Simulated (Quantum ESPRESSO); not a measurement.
# AlAs under biaxial strain, [110] free

How do the gap, the valleys and the masses of AlAs change in a film strained to its substrate, grown along [110]? The cell was relaxed beforehand at this level; its volume lies 3.6 % over that of the starting entry.

Main program and level: Quantum ESPRESSO 7.5; DFT PBE, spin-orbit coupling, plane waves, PseudoDojo fully relativistic norm-conserving pseudopotentials, table fr-pbe-0.4-standard.

### 1. The starting structure

The structure is cubic, space group F-43m (No. 216). Conventional cell: a = 5.728 Å, b = 5.728 Å, c = 5.728 Å, α = 90.00°, β = 90.00°, γ = 90.00°. Al has 4 As at 2.48 Å nearest. Nearest to As lie 4 Al at 2.48 Å. Farther neighbours are not listed.

### 2. Ground state

The ground state of the cell from which the strained cells are made.

File scf.in:

```
&CONTROL
  calculation = 'scf'
  prefix      = 'x'
  outdir      = './tmp'
  pseudo_dir  = './pseudo'
  tprnfor     = .true.
  tstress     = .true.
/
&SYSTEM
  ibrav       = 0
  nat         = 2
  ntyp        = 2
  ecutwfc     = 84.0
  occupations = 'fixed'
  nbnd        = 22
  noncolin    = .true.
  lspinorb    = .true.
/
&ELECTRONS
  conv_thr         = 1.0d-12
  mixing_beta      = 0.7
  electron_maxstep = 100
/
ATOMIC_SPECIES
 Al     26.9815  Al.upf
 As     74.9216  As.upf
CELL_PARAMETERS angstrom
     0.000000000    2.864175690    2.864175690
     2.864175690    0.000000000    2.864175690
     2.864175690    2.864175690    0.000000000
ATOMIC_POSITIONS crystal
 Al     0.000000000   0.000000000   0.000000000
 As     0.750000000   0.750000000   0.750000000
K_POINTS automatic
 6 6 6 0 0 0
```

On the command line:

```console
$ OMP_NUM_THREADS=1 mpirun -n 4 pw.x -nk 4 -in scf.in > scf.out
```

The log of the run:

```text
Program PWSCF v.7.5

     This program is part of the open-source Quantum ESPRESSO suite
     for quantum simulation of materials; please cite
         "P. Giannozzi et al., J. Phys.:Condens. Matter 21 395502 (2009);
         "P. Giannozzi et al., J. Phys.:Condens. Matter 29 465901 (2017);
         "P. Giannozzi et al., J. Chem. Phys. 152 154105 (2020);
     in publications or presentations arising from this work. More details at

     Message from routine setup:
[...]
Total force =     0.000000     Total SCF correction =     0.000000

     Computing stress (Cartesian axis) and pressure

          total   stress  (Ry/bohr**3)                   (kbar)     P=        0.27
[...]
0.00000000   0.00000182   0.00000000            0.00        0.27        0.00
   0.00000000   0.00000000   0.00000182            0.00        0.00        0.27

     Writing all to output data dir ./tmp/x.save/ :
     XML data file, charge density, pseudopotentials, collected wavefunctions

   JOB DONE.
[key lines of the parts left out:]
!    total energy              =    -216.78918886 Ry
convergence has been achieved in  11 iterations
```

It took 19 s on 4 MPI ranks of Arm Neoverse V1, shared host; peak memory 0.16 GiB.

Numbers from this step:

* free energy: -2949.5672 eV
* energy per atom: -1474.7836 eV
* volume per atom: 23.50 Å³
* pressure: 0.02700 GPa
* gap on the ground-state mesh: 1.398 eV

At this level the gap is 1.40 eV on the k-mesh of the self-consistent run, which can miss the band edges.

### 3. Cell, strain +0 %

The unstrained member of the series.

File relax.in:

```
&CONTROL
  calculation   = 'relax'
  prefix        = 'x'
  outdir        = './tmp'
  pseudo_dir    = './pseudo'
  tprnfor       = .true.
  tstress       = .true.
  forc_conv_thr = 1.5d-04
  etot_conv_thr = 1.0d-06
  nstep         = 40
/
&SYSTEM
  ibrav       = 0
  nat         = 2
  ntyp        = 2
  ecutwfc     = 84.0
  occupations = 'smearing'
  smearing    = 'gaussian'
  degauss     = 0.001
  noncolin    = .true.
  lspinorb    = .true.
/
&ELECTRONS
  conv_thr         = 1.0d-10
  mixing_beta      = 0.7
  electron_maxstep = 100
/
&IONS
/
ATOMIC_SPECIES
 Al     26.9815  Al.upf
 As     74.9216  As.upf
CELL_PARAMETERS angstrom
     0.000248229    2.864423919    2.864175690
     2.864423919    0.000248229    2.864175690
     2.864672147    2.864672147    0.000000000
ATOMIC_POSITIONS crystal
 Al     0.000000000   0.000000000   0.000000000
 As     0.750000000   0.750000000   0.750000000
K_POINTS automatic
 6 6 6 0 0 0
```

On the command line:

```console
$ OMP_NUM_THREADS=1 mpirun -n 4 pw.x -nk 4 -in relax.in > relax.out
```

The log of the run:

```text
[banner, memory and clock lines left out]
Program PWSCF v.7.5

     Message from routine setup:
     using ibrav=0 with symmetry is DISCOURAGED, use correct ibrav instead

     G-vector sticks info

     bravais-lattice index     =            0
     lattice parameter (alat)  =       7.6548  a.u.
     unit-cell volume          =     317.1764 (a.u.)^3
     number of atoms/cell      =            2
     number of atomic types    =            2
[...]
Gradient error          =      4.7E-05 Ry/Bohr

     bfgs converged in   1 scf cycles and   0 bfgs steps
     (criteria: energy <  1.0E-06 Ry, force <  1.5E-04 Ry/Bohr)

     End of BFGS Geometry Optimization

     Final energy             =    -216.7891889623 Ry
Begin final coordinates

ATOMIC_POSITIONS (crystal)
Al               0.0000000000        0.0000000000        0.0000000000
As               0.7500000000        0.7500000000        0.7500000000
End final coordinates

     XML data file, charge density, pseudopotentials, collected wavefunctions
[key lines of the parts left out:]
!    total energy              =    -216.78918896 Ry
the Fermi energy is     6.4674 ev
convergence has been achieved in   9 iterations
```

Wall time 55 s (4 MPI ranks); peak memory 0.18 GiB; 3.6 min of CPU time.

No atom moved by 0.005 Å in the relaxation.

The pressure is 0.02 GPa.

### 4. Band edges, strain +0 %

The curvature is taken from levels at small steps around each extremum, in 13 directions and at two step lengths.

File bands.in:

```
&CONTROL
  verbosity = 'high'
  calculation   = 'bands'
  prefix        = 'x'
  outdir        = './tmp'
  pseudo_dir    = './pseudo'
/
&SYSTEM
  nbnd = 34
  ibrav       = 0
  nat         = 2
  ntyp        = 2
  ecutwfc     = 84.0
  occupations = 'smearing'
  smearing    = 'gaussian'
  degauss     = 0.001
  noncolin    = .true.
  lspinorb    = .true.
/
&ELECTRONS
  diago_full_acc = .true.
  diago_thr_init = 1.0d-9
  conv_thr         = 1.0d-10
  mixing_beta      = 0.7
  electron_maxstep = 100
/
ATOMIC_SPECIES
 Al     26.9815  Al.upf
 As     74.9216  As.upf
CELL_PARAMETERS angstrom
     0.000248229    2.864423919    2.864175690
     2.864423919    0.000248229    2.864175690
     2.864672147    2.864672147    0.000000000
ATOMIC_POSITIONS crystal
 Al     0.000000000   0.000000000   0.000000000
 As     0.750000000   0.750000000   0.750000000
K_POINTS crystal
 212
  -0.500000000 -0.500000000  0.000000000 1
  -0.499998420 -0.481764511  0.018237069 1
  -0.481764511 -0.499998420  0.018237069 1
  -0.481766091 -0.481766091  0.000000000 1
  -0.487104445 -0.487104445  0.025791111 1
  -0.512893321 -0.487106679  0.000000000 1
  -0.487105562 -0.474212242  0.012895555 1
  -0.512892203 -0.499998883  0.012895555 1
      [... 204 more points cut here ...]
```

On the command line:

```console
$ OMP_NUM_THREADS=1 mpirun -n 4 pw.x -nk 4 -in bands.in > bands.out
```

The log of the run:

```text
[banner, memory and clock lines left out]
Program PWSCF v.7.5

     Atomic positions and unit cell read from directory:
     ./tmp/x.save/

     Message from routine setup:
     using ibrav=0 with symmetry is DISCOURAGED, use correct ibrav instead

     G-vector sticks info

     bravais-lattice index     =            0
     lattice parameter (alat)  =       7.6548  a.u.
     unit-cell volume          =     317.1764 (a.u.)^3
     number of atoms/cell      =            2
     number of atomic types    =            2
     number of electrons       =        18.00
[...]
k = 0.0258-0.0000-0.7071 (  4131 PWs)   bands (ev):

[...]
19.2065  19.2093

          k =-0.0000 0.0258-0.7071 (  4131 PWs)   bands (ev):

[...]
19.2065  19.2093

          k = 0.0000-0.0000-0.6813 (  4120 PWs)   bands (ev):

[...]
18.9341  18.9341

     [... levels at further points cut ...]
          k = 0.0112-0.0112-0.0112 (  4111 PWs)   bands (ev):

[...]
6.2127   6.2127   7.9197   7.9197  10.3323  10.3324  10.3644  10.3645
    10.3663  10.3667  14.8321  14.8321  15.0717  15.0725  15.0735  15.0743
    17.4330  17.4330

     XML data file, pseudopotentials, collected wavefunctions
```

Wall time 3.6 min (4 MPI ranks); peak memory 0.08 GiB; 15 min of CPU time.

Principal masses from central differences at 0.008 and 0.03 1/Å; none where several bands meet, where no mass tensor could be fitted or where the gap at the point is too small for a parabola; 0.04 and 0.08 1/Å away from Γ, extrapolated to zero step, since the plane-wave count jumps with k; further search points (duplicates, points on the flank of a listed extremum, points without a mass tensor) are left out. Band extrema:

| band | point | k1 | k2 | k3 | valleys in the zone | degeneracy | E - E_VBM (eV) | direct gap there (eV) | m1 (m_e) | m2 (m_e) | m3 (m_e) | DOS mass of one valley (m_e) | conductivity mass (m_e) | non-parabolicity (1/eV) |
| --- | --- | --- | --- | --- | --- | --- | --- | --- | --- | --- | --- | --- | --- | --- |
| conduction | (-0.5,-0.5,0) | -0.5 | -0.5 | 0 | 3 | 2 | 1.398 | 3.528 | 0.243 | 0.243 | 0.896 | 0.375 | 0.321 | - |
| conduction | Γ | 0 | 0 | 0 | 1 | 2 | 1.671 | 1.671 | 0.102 | 0.102 | 0.102 | 0.102 | 0.102 | 0.69 |
| valence | Γ | 0 | 0 | 0 | 1 | 4 | 0 | 1.671 | - | - | - | - | - | - |

The gap is 1.398 eV.

### 5. Cell, strain -0.5 %

The strain in the plane is imposed. The free axis is adjusted in a few runs until its stress vanishes, with the ions relaxed where symmetry leaves them free; the last run is shown.

The cell differs from the one that the last finished run ended in (a 4.051 → 4.038 Å, b 4.051 → 4.038 Å, c 4.051 → 4.063 Å).

Changes to relax.in since step 3:

```diff
@@ -33,5 +33,5 @@
 CELL_PARAMETERS angstrom
-     0.000248229    2.864423919    2.864175690
-     2.864423919    0.000248229    2.864175690
-     2.864672147    2.864672147    0.000000000
+     0.011456703    2.861311514    2.849854812
+     2.861311514    0.011456703    2.849854812
+     2.872768217    2.872768217    0.000000000
 ATOMIC_POSITIONS crystal
```

On the command line:

```console
$ OMP_NUM_THREADS=1 mpirun -n 4 pw.x -nk 4 -in relax.in > relax.out
```

The log of the run:

```text
[banner, memory and clock lines left out]
Program PWSCF v.7.5

     Message from routine setup:
     using ibrav=0 with symmetry is DISCOURAGED, use correct ibrav instead

     G-vector sticks info

     bravais-lattice index     =            0
     lattice parameter (alat)  =       7.6315  a.u.
     unit-cell volume          =     314.9000 (a.u.)^3
     number of atoms/cell      =            2
     number of atomic types    =            2
[...]
bfgs converged in   4 scf cycles and   3 bfgs steps
     (criteria: energy <  1.0E-06 Ry, force <  1.5E-04 Ry/Bohr)

     End of BFGS Geometry Optimization

     Final energy             =    -216.7891056910 Ry

     File ./tmp/x.bfgs deleted, as requested
Begin final coordinates

ATOMIC_POSITIONS (crystal)
Al              -0.0005801541       -0.0005801541        0.0005801541
As               0.7505801541        0.7505801541        0.7494198459
End final coordinates

     XML data file, charge density, pseudopotentials, collected wavefunctions
[key lines of the parts left out:]
!    total energy              =    -216.78910569 Ry
the Fermi energy is     6.5932 ev
convergence has been achieved in   5 iterations
```

Elapsed: 2.4 min, on 4 MPI ranks; peak memory 0.17 GiB; 9.7 min of CPU time.

Hardly anything moved in the relaxation; the energy changed by under 0.2 meV an atom.

With a free strain of +0.30 %, built into this cell, the stress on the free axis is gone.

### 6. Band edges, strain -0.5 %

File bands.in:

```
&CONTROL
  verbosity = 'high'
  calculation   = 'bands'
  prefix        = 'x'
  outdir        = './tmp'
  pseudo_dir    = './pseudo'
/
&SYSTEM
  nbnd = 34
  ibrav       = 0
  nat         = 2
  ntyp        = 2
  ecutwfc     = 84.0
  occupations = 'smearing'
  smearing    = 'gaussian'
  degauss     = 0.001
  noncolin    = .true.
  lspinorb    = .true.
/
&ELECTRONS
  diago_full_acc = .true.
  diago_thr_init = 1.0d-9
  conv_thr         = 1.0d-10
  mixing_beta      = 0.7
  electron_maxstep = 100
/
ATOMIC_SPECIES
 Al     26.9815  Al.upf
 As     74.9216  As.upf
CELL_PARAMETERS angstrom
     0.011456703    2.861311514    2.849854812
     2.861311514    0.011456703    2.849854812
     2.872768217    2.872768217    0.000000000
ATOMIC_POSITIONS crystal
 Al    -0.000580154  -0.000580154   0.000580154
 As     0.750580154   0.750580154   0.749419846
K_POINTS crystal
 212
   0.500000000  0.500000000  0.000000000 1
   0.500072936  0.518215675  0.018288610 1
   0.518215675  0.500072936  0.018288610 1
   0.518142739  0.518142739  0.000000000 1
   0.512932000  0.512932000  0.025864001 1
   0.487171146  0.512828854  0.000000000 1
   0.512880427  0.525709281  0.012932000 1
   0.487222719  0.500051573  0.012932000 1
      [... 204 more points cut here ...]
```

On the command line:

```console
$ OMP_NUM_THREADS=1 mpirun -n 4 pw.x -nk 4 -in bands.in > bands.out
```

The log of the run:

```text
[banner, memory and clock lines left out]
Program PWSCF v.7.5

     Atomic positions and unit cell read from directory:
     ./tmp/x.save/

     Message from routine setup:
     using ibrav=0 with symmetry is DISCOURAGED, use correct ibrav instead

     G-vector sticks info

     bravais-lattice index     =            0
     lattice parameter (alat)  =       7.6315  a.u.
     unit-cell volume          =     314.9000 (a.u.)^3
     number of atoms/cell      =            2
     number of atomic types    =            2
     number of electrons       =        18.00
[...]
k = 0.0257-0.0000 0.7085 (  4105 PWs)   bands (ev):

[...]
19.3181  19.3223

          k =-0.0000 0.0257 0.7085 (  4105 PWs)   bands (ev):

[...]
19.3181  19.3223

          k =-0.0000 0.0000 0.7342 (  4104 PWs)   bands (ev):

[...]
19.0318  19.0318

     [... levels at further points cut ...]
          k = 0.0111-0.0111-0.0111 (  4063 PWs)   bands (ev):

[...]
6.2946   6.2962   8.0493   8.0494  10.3990  10.3995  10.4432  10.4449
    10.4910  10.4933  14.9482  14.9482  15.1291  15.1300  15.2000  15.2009
    17.5172  17.5185

     XML data file, pseudopotentials, collected wavefunctions
```

Wall time 3.7 min (4 MPI ranks); peak memory 0.1 GiB.

Principal masses from central differences at 0.008 and 0.03 1/Å; none where several bands meet, where no mass tensor could be fitted or where the gap at the point is too small for a parabola; 0.04 and 0.08 1/Å away from Γ, extrapolated to zero step, since the plane-wave count jumps with k; none for the valence maximum, since another band lies close below it and the curvature changes within a few kT or between the two step lengths. Band extrema:

| band | point | k1 | k2 | k3 | valleys in the zone | degeneracy | E - E_VBM (eV) | direct gap there (eV) | m1 (m_e) | m2 (m_e) | m3 (m_e) | DOS mass of one valley (m_e) | conductivity mass (m_e) | non-parabolicity (1/eV) |
| --- | --- | --- | --- | --- | --- | --- | --- | --- | --- | --- | --- | --- | --- | --- |
| conduction | (0.5,0.5,0) | 0.5 | 0.5 | 0 | 1 | 2 | 1.35 | 3.518 | 0.22 | 0.273 | 0.888 | 0.376 | 0.321 | - |
| conduction | (0,0.5,0.5) | 0 | 0.5 | 0.5 | 2 | 2 | 1.373 | 3.529 | 0.241 | 0.242 | 0.884 | 0.372 | 0.318 | - |
| conduction | Γ | 0 | 0 | 0 | 1 | 2 | 1.705 | 1.705 | 0.102 | 0.104 | 0.107 | 0.104 | 0.104 | 0.68 |
| valence | Γ | 0 | 0 | 0 | 1 | 2 | 0 | 1.705 | - | - | - | - | - | - |

The gap is 1.350 eV, -48 meV against the first member of the series.

### 7. Cell, strain +0.5 %

The cell differs from the one that the last finished run ended in (a 4.038 → 4.063 Å, b 4.038 → 4.063 Å, c 4.063 → 4.040 Å, α 59.8 → 60.2°, β 59.8 → 60.2°, γ 59.9 → 60.1°).

Changes to relax.in since step 5:

```diff
@@ -33,5 +33,5 @@
 CELL_PARAMETERS angstrom
-     0.011456703    2.861311514    2.849854812
-     2.861311514    0.011456703    2.849854812
-     2.872768217    2.872768217    0.000000000
+    -0.010960246    2.867536323    2.878496568
+     2.867536323   -0.010960246    2.878496568
+     2.856576077    2.856576077    0.000000000
 ATOMIC_POSITIONS crystal
```

On the command line:

```console
$ OMP_NUM_THREADS=1 mpirun -n 4 pw.x -nk 4 -in relax.in > relax.out
```

The log of the run:

```text
[banner, memory and clock lines left out]
Program PWSCF v.7.5

     Message from routine setup:
     using ibrav=0 with symmetry is DISCOURAGED, use correct ibrav instead

     G-vector sticks info

     bravais-lattice index     =            0
     lattice parameter (alat)  =       7.6781  a.u.
     unit-cell volume          =     319.4507 (a.u.)^3
     number of atoms/cell      =            2
     number of atomic types    =            2
[...]
bfgs converged in   4 scf cycles and   3 bfgs steps
     (criteria: energy <  1.0E-06 Ry, force <  1.5E-04 Ry/Bohr)

     End of BFGS Geometry Optimization

     Final energy             =    -216.7891171290 Ry

     File ./tmp/x.bfgs deleted, as requested
Begin final coordinates

ATOMIC_POSITIONS (crystal)
Al               0.0005241105        0.0005241105       -0.0005241105
As               0.7494758895        0.7494758895        0.7505241105
End final coordinates

     XML data file, charge density, pseudopotentials, collected wavefunctions
[key lines of the parts left out:]
!    total energy              =    -216.78911713 Ry
the Fermi energy is     6.3519 ev
convergence has been achieved in   5 iterations
```

It took 2.5 min on 4 MPI ranks; peak memory 0.18 GiB; 9.8 min of CPU time.

No atom moved by 0.005 Å in the relaxation.

With a free strain of -0.27 %, built into this cell, the stress on the free axis is gone.

### 8. Band edges, strain +0.5 %

File bands.in:

```
&CONTROL
  verbosity = 'high'
  calculation   = 'bands'
  prefix        = 'x'
  outdir        = './tmp'
  pseudo_dir    = './pseudo'
/
&SYSTEM
  nbnd = 34
  ibrav       = 0
  nat         = 2
  ntyp        = 2
  ecutwfc     = 84.0
  occupations = 'smearing'
  smearing    = 'gaussian'
  degauss     = 0.001
  noncolin    = .true.
  lspinorb    = .true.
/
&ELECTRONS
  diago_full_acc = .true.
  diago_thr_init = 1.0d-9
  conv_thr         = 1.0d-10
  mixing_beta      = 0.7
  electron_maxstep = 100
/
ATOMIC_SPECIES
 Al     26.9815  Al.upf
 As     74.9216  As.upf
CELL_PARAMETERS angstrom
    -0.010960246    2.867536323    2.878496568
     2.867536323   -0.010960246    2.878496568
     2.856576077    2.856576077    0.000000000
ATOMIC_POSITIONS crystal
 Al     0.000524110   0.000524110  -0.000524110
 As     0.749475890   0.749475890   0.750524110
K_POINTS crystal
 212
   0.500000000  0.500000000  0.000000000 1
   0.499930225  0.518255303  0.018185528 1
   0.518255303  0.499930225  0.018185528 1
   0.518325078  0.518325078  0.000000000 1
   0.512859110  0.512859110  0.025718221 1
   0.487042213  0.512957787  0.000000000 1
   0.512908449  0.525866236  0.012859110 1
   0.486992874  0.499950662  0.012859110 1
      [... 204 more points cut here ...]
```

On the command line:

```console
$ OMP_NUM_THREADS=1 mpirun -n 4 pw.x -nk 4 -in bands.in > bands.out
```

The log of the run:

```text
[banner, memory and clock lines left out]
Program PWSCF v.7.5

     Atomic positions and unit cell read from directory:
     ./tmp/x.save/

     Message from routine setup:
     using ibrav=0 with symmetry is DISCOURAGED, use correct ibrav instead

     G-vector sticks info

     bravais-lattice index     =            0
     lattice parameter (alat)  =       7.6781  a.u.
     unit-cell volume          =     319.4507 (a.u.)^3
     number of atoms/cell      =            2
     number of atomic types    =            2
     number of electrons       =        18.00
[...]
k = 0.0259 0.0000 0.7058 (  4159 PWs)   bands (ev):

[...]
19.0510  19.0554

          k = 0.0000 0.0259 0.7058 (  4159 PWs)   bands (ev):

[...]
19.0510  19.0554

          k = 0.0000-0.0000 0.7316 (  4162 PWs)   bands (ev):

[...]
18.8387  18.8387

     [... levels at further points cut ...]
          k = 0.0112-0.0112-0.0112 (  4173 PWs)   bands (ev):

[...]
6.1536   6.1540   7.7881   7.7882  10.2161  10.2189  10.2710  10.2738
    10.3107  10.3112  14.7186  14.7187  14.9480  14.9488  15.0168  15.0176
    17.2959  17.2970

     XML data file, pseudopotentials, collected wavefunctions
```

Run time: 3.6 min. Hardware: 4 MPI ranks; peak memory 0.1 GiB; 14 min of CPU time.

Principal masses from central differences at 0.008 and 0.03 1/Å; none where several bands meet, where no mass tensor could be fitted or where the gap at the point is too small for a parabola; 0.04 and 0.08 1/Å away from Γ, extrapolated to zero step, since the plane-wave count jumps with k; none for the valence maximum, since another band lies close below it and the curvature changes within a few kT or between the two step lengths. Band extrema:

| band | point | k1 | k2 | k3 | valleys in the zone | degeneracy | E - E_VBM (eV) | direct gap there (eV) | m1 (m_e) | m2 (m_e) | m3 (m_e) | DOS mass of one valley (m_e) | conductivity mass (m_e) | non-parabolicity (1/eV) |
| --- | --- | --- | --- | --- | --- | --- | --- | --- | --- | --- | --- | --- | --- | --- |
| conduction | (0.5,0.5,0) | 0.5 | 0.5 | 0 | 1 | 2 | 1.398 | 3.503 | 0.22 | 0.271 | 0.898 | 0.377 | 0.321 | - |
| conduction | (0,0.5,0.5) | 0 | 0.5 | 0.5 | 2 | 2 | 1.383 | 3.526 | 0.244 | 0.245 | 0.908 | 0.379 | 0.323 | - |
| conduction | Γ | 0 | 0 | 0 | 1 | 2 | 1.594 | 1.594 | 0.0972 | 0.0997 | 0.102 | 0.0995 | 0.0995 | 0.71 |
| valence | Γ | 0 | 0 | 0 | 1 | 2 | 0 | 1.594 | - | - | - | - | - | - |

The gap is 1.383 eV, -14 meV against the first member of the series.

(Part 1 of 3 ends here.)

[Launcher and loader lines and one remark on files are left out of these logs.]

[Logs are printed without paths, hosts, clocks, repeated set-up lines and the standing remarks that a program may print on its own settings, such as how far it seeks lower states.]

[Hosts, paths, dates, database ids (printed as entryN), source tags and the programs' standing remarks are cut or masked in the printed files.]
